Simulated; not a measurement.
## Phonons of HRh (Fm-3m) against volume

Does HRh (Fm-3m) expand much on heating, by its phonons?

Main program and level: unnamed code; DFT PBEsol, scalar-relativistic, plane waves, PAW; PAW set soft_1.

Report form: the programs' logs are mostly left out.

## (1) Starting point

Symmetry: Fm-3m, No. 225, cubic system. The conventional cell has a = 3.990 Å, b = 3.990 Å, c = 3.990 Å, α = 90.00°, β = 90.00°, γ = 90.00°. Nearest to H lie 6 Rh at 1.99 Å. Nearest to Rh lie 6 H at 1.99 Å. Farther neighbours are not listed.

## (2) The dispersion

The cell comes from relaxations at this level that are not shown. Stability and thermal properties need the whole zone. Linear response on a 4×4×4 q mesh gives force constants as far as a supercell of that size would.

Contents of input.yaml:

```yaml
crystal:
  lattice:
    - [0.0, 1.9947952469, 1.9947952469]
    - [1.9947952469, 0.0, 1.9947952469]
    - [1.9947952469, 1.9947952469, 0.0]
  atoms:
    - { symbol: H, position: [0.5, 0.5, 0.5] }
    - { symbol: Rh, position: [0.0, 0.0, 0.0] }
kpoints:
  mp_grid: { grid: [20, 20, 20] }
hamiltonian:
  xc: pbesol
  pseudopotentials: { kind: paw, paw: { folder: soft_1 }, xc_functional: pbe }
scf:
  occupations: { method: methfessel_paxton, width: 0.2 }
output:
  eigenvalues: true
phonons:
  method: dfpt
  qmesh: [4, 4, 4]
  temperatures: { t_max: 1000, t_step: 50 }
  qpath:
    path:
      - [[0.0, 0.0, 0.0], [0.5, 0.0, 0.5], [0.625, 0.25, 0.625]]
      - [[0.375, 0.375, 0.75], [0.0, 0.0, 0.0], [0.5, 0.5, 0.5], [0.5, 0.25, 0.75], [0.5, 0.0, 0.5]]
    npoints: 10
```

Command:

```
$ dft run input.yaml --threads 4 --pin off --max-ram 10240MiB --backend cpu --events-out ev --progress --plain --runs-dir out
```

It took 5.1 min on 4 threads of Intel Xeon Platinum 8375C at 2.90GHz (Ice Lake), shared host; peak memory 4.1 GiB; 19 min of CPU time.

This step gave:

| Item | Value |
| --- | --- |
| volume per atom | 7.938 Å³ |
| gap on the k-mesh | 0 eV |
| sum-rule residual before enforcement | 7.64e-5 eV/Å² |
| lowest frequency on the path | 0 cm⁻¹ |
| point group | m-3m |
| highest frequency on the path or at a solved wavevector | 695.5 cm⁻¹ |
| mean frequency | 320.5 cm⁻¹ |
| Debye temperature (second moment) | 689 K |
| logarithmic mean frequency | 260.4 cm⁻¹ |
| highest optical mode at the zone centre (no LO-TO term) | 344.1 cm⁻¹ |
| lowest optical zone-centre mode | 344.1 cm⁻¹ |
| lowest mode on the q mesh (acoustic modes at Γ apart) | 76.45 cm⁻¹ |
| zero-point energy per atom | 59.61 meV |
| heat capacity at 300 K | 19.90 J/(mol atoms K) |
| vibrational entropy at 300 K | 22.28 J/(mol atoms K) |
| edges of the widest gap between branches, on path and mesh | 241.6, 343.4 cm⁻¹ |

Frequencies (cm⁻¹) solved at each irreducible wavevector; negative means imaginary. Frequencies by wavevector, by row:

| q in reciprocal lattice units | star | mode 1 | mode 2 | mode 3 | mode 4 | mode 5 | mode 6 |
| --- | --- | --- | --- | --- | --- | --- | --- |
| 0 0 0 | 1 | 0 | 0 | 0 | 344.1 | 344.1 | 344.1 |
| 0 0 0.25 | 8 | 76.5 | 76.5 | 152.9 | 447.8 | 447.8 | 531.4 |
| 0 0 -0.5 | 4 | 122.5 | 122.5 | 241.6 | 554 | 554 | 695.5 |
| 0 0.25 0.25 | 6 | 104.1 | 104.1 | 147.4 | 358.7 | 358.7 | 601.4 |
| 0 0.25 -0.5 | 24 | 137.1 | 145.9 | 203.6 | 452 | 498 | 562.4 |
| 0 0.25 -0.25 | 12 | 102.5 | 141.4 | 195.4 | 409.1 | 534.3 | 636.9 |
| 0 -0.5 -0.5 | 3 | 159.5 | 159.5 | 174.1 | 373.2 | 373.2 | 492.7 |
| 0.25 -0.5 -0.25 | 6 | 142.3 | 176.2 | 176.2 | 424.4 | 424.4 | 571.2 |

Symmetry leaves 8 wavevectors to solve. The lowest mode among them, the acoustic zeros apart, lies at q = (0, 0, 0.25) and is real, 76.5 cm⁻¹.

## (3) Relaxing at another volume, volume ratio 0.97

The volume is scaled by 0.97 and held; symmetry leaves nothing to relax, so this is a single point. The modes can then be followed against volume.

input.yaml, the sections that differ from step 2:

```yaml
crystal:
  lattice:
    - [0.0, 1.9746444223, 1.9746444223]
    - [1.9746444223, 0.0, 1.9746444223]
    - [1.9746444223, 1.9746444223, 0.0]
  atoms:
    - { symbol: H, position: [0.5, 0.5, 0.5] }
    - { symbol: Rh, position: [0.0, 0.0, 0.0] }
output:
  forces: true
  stress: true
  eigenvalues: true
# kpoints, hamiltonian, scf: as in step 2
# phonons: removed
```

Run time: 1.2 s. Hardware: 4 threads; peak memory 0.37 GiB.

This step gave:

| Property | Result |
| --- | --- |
| pressure | 8.499 GPa |
| volume per atom | 7.700 Å³ |

The run ends at a pressure of 8.50 GPa.

## (4) Phonons at the other volume, volume ratio 0.97

The phonons are repeated at this volume on the same k and q meshes.

input.yaml, as its differences from that of step 3:

```diff
@@ -16,4 +16,11 @@
 output:
-  forces: true
-  stress: true
   eigenvalues: true
+phonons:
+  method: dfpt
+  qmesh: [4, 4, 4]
+  temperatures: { t_max: 1000, t_step: 50 }
+  qpath:
+    path:
+      - [[0.0, 0.0, 0.0], [0.5, 0.0, 0.5], [0.625, 0.25, 0.625]]
+      - [[0.375, 0.375, 0.75], [0.0, 0.0, 0.0], [0.5, 0.5, 0.5], [0.5, 0.25, 0.75], [0.5, 0.0, 0.5]]
+    npoints: 10
```

Elapsed: 5 min, on 4 threads; peak memory 4.1 GiB; 19 min of CPU time.

This step gave:

```yaml
sum_rule_residual_before_enforcement: 5.13e-5 eV/Å²
highest_frequency_on_the_path_or_at_a_solved_wavevector: 758.0 cm⁻¹
mean_frequency: 361.8 cm⁻¹
debye_temperature_second_moment: 781 K
logarithmic_mean_frequency: 289.4 cm⁻¹
highest_optical_mode_at_the_zone_centre_no_lo_to_term: 433.8 cm⁻¹
lowest_optical_zone_centre_mode: 433.8 cm⁻¹
lowest_mode_on_the_q_mesh_acoustic_modes_at_gamma_apart: 83.12 cm⁻¹
zero_point_energy_per_atom: 67.29 meV
heat_capacity_at_300_k: 18.85 J/(mol atoms K)
vibrational_entropy_at_300_k: 20.35 J/(mol atoms K)
edges_of_the_widest_gap_between_branches_on_path_and_mesh: 259, 433.2 cm⁻¹
```

Frequencies (cm⁻¹) solved at each irreducible wavevector; negative means imaginary. Frequencies by wavevector, by row:

| q in reciprocal lattice units | star | mode 1 | mode 2 | mode 3 | mode 4 | mode 5 | mode 6 |
| --- | --- | --- | --- | --- | --- | --- | --- |
| 0 0 0 | 1 | 0 | 0 | 0 | 433.8 | 433.8 | 433.8 |
| 0 0 0.25 | 8 | 83.1 | 83.1 | 168.8 | 522.6 | 522.6 | 599.6 |
| 0 0 -0.5 | 4 | 131.4 | 131.4 | 259 | 620 | 620 | 758 |
| 0 0.25 0.25 | 6 | 110 | 110 | 160.1 | 446.1 | 446.1 | 665 |
| 0 0.25 -0.5 | 24 | 146.2 | 156.4 | 217.9 | 526 | 568.3 | 629.2 |
| 0 0.25 -0.25 | 12 | 111.3 | 150.2 | 210.8 | 489.3 | 600.5 | 699.6 |
| 0 -0.5 -0.5 | 3 | 167.3 | 167.3 | 187.7 | 458.1 | 458.1 | 563.7 |
| 0.25 -0.5 -0.25 | 6 | 154.8 | 186.8 | 186.8 | 502.7 | 502.7 | 636.5 |

The highest optical mode at the zone centre (no LO-TO term) is 433.8 cm⁻¹, +89.7 cm⁻¹ against the base run.

## (5) Relaxing at another volume, volume ratio 1.03

The volume is scaled by 1.03 and held; symmetry leaves nothing to relax, so this is a single point. The modes can then be followed against volume.

input.yaml, the sections that differ from step 4:

```yaml
crystal:
  lattice:
    - [0.0, 2.0145469795, 2.0145469795]
    - [2.0145469795, 0.0, 2.0145469795]
    - [2.0145469795, 2.0145469795, 0.0]
  atoms:
    - { symbol: H, position: [0.5, 0.5, 0.5] }
    - { symbol: Rh, position: [0.0, 0.0, 0.0] }
output:
  forces: true
  stress: true
  eigenvalues: true
# kpoints, hamiltonian, scf: as in step 4
# phonons: removed
```

Run time: 1.1 s. Hardware: 4 threads; peak memory 0.39 GiB.

Numbers from this step:

* pressure: -7.150 GPa
* volume per atom: 8.176 Å³

The run ends at a pressure of -7.15 GPa.

## (6) Phonons at the other volume, volume ratio 1.03

input.yaml, as its differences from that of step 5:

```diff
@@ -16,4 +16,11 @@
 output:
-  forces: true
-  stress: true
   eigenvalues: true
+phonons:
+  method: dfpt
+  qmesh: [4, 4, 4]
+  temperatures: { t_max: 1000, t_step: 50 }
+  qpath:
+    path:
+      - [[0.0, 0.0, 0.0], [0.5, 0.0, 0.5], [0.625, 0.25, 0.625]]
+      - [[0.375, 0.375, 0.75], [0.0, 0.0, 0.0], [0.5, 0.5, 0.5], [0.5, 0.25, 0.75], [0.5, 0.0, 0.5]]
+    npoints: 10
```

Wall time 4.5 min (4 threads); peak memory 4.2 GiB; 17 min of CPU time.

This step gave:

| Item | Value |
| --- | --- |
| sum-rule residual before enforcement | 7.17e-5 eV/Å² |
| highest frequency on the path or at a solved wavevector | 634.1 cm⁻¹ |
| mean frequency | 277.3 cm⁻¹ |
| Debye temperature (second moment) | 593 K |
| logarithmic mean frequency | 229.1 cm⁻¹ |
| highest optical mode at the zone centre (no LO-TO term) | 237 cm⁻¹ |
| lowest optical zone-centre mode | 237 cm⁻¹ |
| lowest mode on the q mesh (acoustic modes at Γ apart) | 69.21 cm⁻¹ |
| zero-point energy per atom | 51.56 meV |
| heat capacity at 300 K | 20.98 J/(mol atoms K) |
| vibrational entropy at 300 K | 24.79 J/(mol atoms K) |

Frequencies (cm⁻¹) solved at each irreducible wavevector; negative means imaginary. Frequencies by wavevector, by row:

| q in reciprocal lattice units | star | mode 1 | mode 2 | mode 3 | mode 4 | mode 5 | mode 6 |
| --- | --- | --- | --- | --- | --- | --- | --- |
| 0 0 0 | 1 | 0 | 0 | 0 | 237 | 237 | 237 |
| 0 0 0.25 | 8 | 69.2 | 69.2 | 135.3 | 368.4 | 368.4 | 462.5 |
| 0 0 -0.5 | 4 | 113.9 | 113.9 | 225.1 | 487.1 | 487.1 | 634.1 |
| 0 0.25 0.25 | 6 | 97.3 | 97.3 | 135 | 257.1 | 257.1 | 538.1 |
| 0 0.25 -0.5 | 24 | 127.2 | 135.4 | 189.8 | 374.1 | 425.4 | 495.1 |
| 0 0.25 -0.25 | 12 | 93.7 | 132.1 | 180.4 | 321.3 | 466.9 | 574.9 |
| 0 -0.5 -0.5 | 3 | 152 | 152 | 160.6 | 276.4 | 276.4 | 419.6 |
| 0.25 -0.5 -0.25 | 6 | 130.2 | 166.2 | 166.2 | 339.7 | 339.7 | 505.5 |

The highest optical mode at the zone centre (no LO-TO term) is 237.0 cm⁻¹, -107.1 cm⁻¹ against the base run.

## (7) Grüneisen parameters

The Grüneisen parameter of a mode is minus the logarithmic change of its frequency with volume, −d ln ω / d ln V; weighted by heat capacity it gives the expansion.

Numbers from this step:

```yaml
bulk_modulus: 260.8 GPa
```

Phonon branches along the path, in cm⁻¹:

| point | branch 1 | branch 2 | branch 3 | branch 4 | branch 5 | branch 6 |
| --- | --- | --- | --- | --- | --- | --- |
| Γ | 0 | 0 | 0 | 344 | 344 | 344 |
| halfway | 104 | 104 | 147 | 359 | 359 | 601 |
| X | 160 | 160 | 174 | 373 | 373 | 493 |
| halfway | 156 | 165 | 175 | 394 | 422 | 482 |
| U | 145 | 176 | 179 | 448 | 457 | 524 |
| jump to K | 145 | 176 | 179 | 448 | 457 | 524 |
| halfway | 79 | 106 | 170 | 378 | 510 | 595 |
| Γ | 0 | 0 | 0 | 344 | 344 | 344 |
| halfway | 76 | 76 | 153 | 448 | 448 | 531 |
| L | 122 | 122 | 242 | 554 | 554 | 696 |
| halfway | 127 | 152 | 214 | 496 | 499 | 616 |
| W | 142 | 176 | 176 | 424 | 424 | 571 |
| halfway | 153 | 166 | 176 | 382 | 471 | 480 |
| X | 160 | 160 | 174 | 373 | 373 | 493 |

The same for volume x 0.97:

| point | branch 1 | branch 2 | branch 3 | branch 4 | branch 5 | branch 6 |
| --- | --- | --- | --- | --- | --- | --- |
| Γ | 0 | 0 | 0 | 434 | 434 | 434 |
| X | 167 | 167 | 188 | 458 | 458 | 564 |
| U | 154 | 188 | 192 | 522 | 531 | 593 |
| K | 154 | 188 | 192 | 522 | 531 | 593 |
| Γ | 0 | 0 | 0 | 434 | 434 | 434 |
| L | 131 | 131 | 259 | 620 | 620 | 758 |
| W | 155 | 187 | 187 | 503 | 503 | 636 |
| X | 167 | 167 | 188 | 458 | 458 | 564 |

The same for volume x 1.03:

| point | branch 1 | branch 2 | branch 3 | branch 4 | branch 5 | branch 6 |
| --- | --- | --- | --- | --- | --- | --- |
| Γ | 0 | 0 | 0 | 237 | 237 | 237 |
| X | 152 | 152 | 161 | 276 | 276 | 420 |
| U | 135 | 165 | 167 | 369 | 378 | 453 |
| K | 135 | 165 | 167 | 369 | 378 | 453 |
| Γ | 0 | 0 | 0 | 237 | 237 | 237 |
| L | 114 | 114 | 225 | 487 | 487 | 634 |
| W | 130 | 166 | 166 | 340 | 340 | 506 |
| X | 152 | 152 | 161 | 276 | 276 | 420 |

Mode Grueneisen parameter -dln(w)/dln(V), modes matched by rank; at Γ the acoustic branches take the value of a neighbouring point of the path. Mode grüneisen parameters along the path, in :

| point | branch 1 | branch 2 | branch 3 | branch 4 | branch 5 | branch 6 |
| --- | --- | --- | --- | --- | --- | --- |
| Γ | 2.27 | 2.27 | 3.28 | 10.07 | 10.07 | 10.07 |
| halfway | 2.04 | 2.04 | 2.84 | 9.18 | 9.18 | 3.52 |
| X | 1.60 | 1.60 | 2.60 | 8.41 | 8.41 | 4.92 |
| halfway | 1.78 | 1.93 | 2.49 | 7.49 | 6.60 | 5.12 |
| U | 2.21 | 2.17 | 2.29 | 5.77 | 5.66 | 4.50 |
| jump to K | 2.21 | 2.17 | 2.29 | 5.77 | 5.66 | 4.50 |
| halfway | 3.29 | 2.48 | 3.10 | 8.18 | 4.58 | 3.60 |
| Γ | 3.68 | 2.24 | 3.00 | 10.07 | 10.07 | 10.07 |
| halfway | 3.05 | 3.05 | 3.69 | 5.83 | 5.83 | 4.33 |
| L | 2.38 | 2.38 | 2.34 | 4.02 | 4.02 | 2.97 |
| halfway | 2.60 | 2.27 | 2.28 | 4.84 | 4.76 | 3.49 |
| W | 2.87 | 1.95 | 1.95 | 6.53 | 6.53 | 3.84 |
| halfway | 2.37 | 1.68 | 2.39 | 8.03 | 5.33 | 5.15 |
| X | 1.60 | 1.60 | 2.60 | 8.41 | 8.41 | 4.92 |

(dS/dlnV)/C_V. Table of thermodynamic Grueneisen parameter by temperature:

| temperature (K) | thermodynamic Grueneisen parameter |
| --- | --- |
| 50 | 2.65 |
| 100 | 2.90 |
| 150 | 3.29 |
| 200 | 3.52 |
| 250 | 3.65 |
| 300 | 3.72 |
| 350 | 3.77 |
| 400 | 3.80 |
| 450 | 3.82 |
| 500 | 3.83 |
| 550 | 3.84 |
| 600 | 3.85 |
| 650 | 3.86 |
| 700 | 3.86 |
| 750 | 3.87 |
| 800 | 3.87 |
| 850 | 3.87 |
| 900 | 3.88 |
| 950 | 3.88 |
| 1000 | 3.88 |

Gamma C_V/(B V) at the static volume. Table of volume expansion by temperature:

| temperature (K) | volume expansion (1e-6/K) |
| --- | --- |
| 50 | 8.25 |
| 100 | 21.8 |
| 150 | 34.9 |
| 200 | 45.8 |
| 250 | 53.8 |
| 300 | 59.4 |
| 350 | 63.4 |
| 400 | 66.4 |
| 450 | 68.5 |
| 500 | 70.1 |
| 550 | 71.4 |
| 600 | 72.3 |
| 650 | 73.1 |
| 700 | 73.7 |
| 750 | 74.2 |
| 800 | 74.7 |
| 850 | 75.0 |
| 900 | 75.3 |
| 950 | 75.6 |
| 1000 | 75.8 |

## (8) Outcome

- bulk modulus: 261 GPa
- thermodynamic Grüneisen parameter at 300 K: 3.722
- volume expansion at 300 K, estimated: 59.41 × 10⁻⁶ K⁻¹

By this estimate the volume grows by 59.4 × 10⁻⁶ per kelvin at 300 K. The highest optical mode at Γ goes from 434 to 237 cm⁻¹ as the cell grows, a Grüneisen parameter of 10.07. Mode parameters on the path run from 1.6 to 10, with a median of 3.5. Branches are matched by rank, so values near crossings are rough. The expansion is the Grüneisen estimate at the static volume, with the static bulk modulus. Some magnetic starts kept moments in single points, but the one carried on lost them, and the others were not relaxed, so the runs shown are non-magnetic; if the real compound is magnetic, its cell and modes can differ much. With no gap, or one that is small against the smearing, the frequencies hang on the k mesh and the smearing, most of all near Kohn anomalies. The PAW files were made for PBE and serve the other functionals too.

[Logs are printed without paths, hosts, clocks, repeated set-up lines and the standing remarks that a program may print on its own settings, such as how far it seeks lower states.]

[Hosts, paths, dates, database ids (printed as entryN), source tags and the programs' standing remarks are cut or masked in the printed files.]
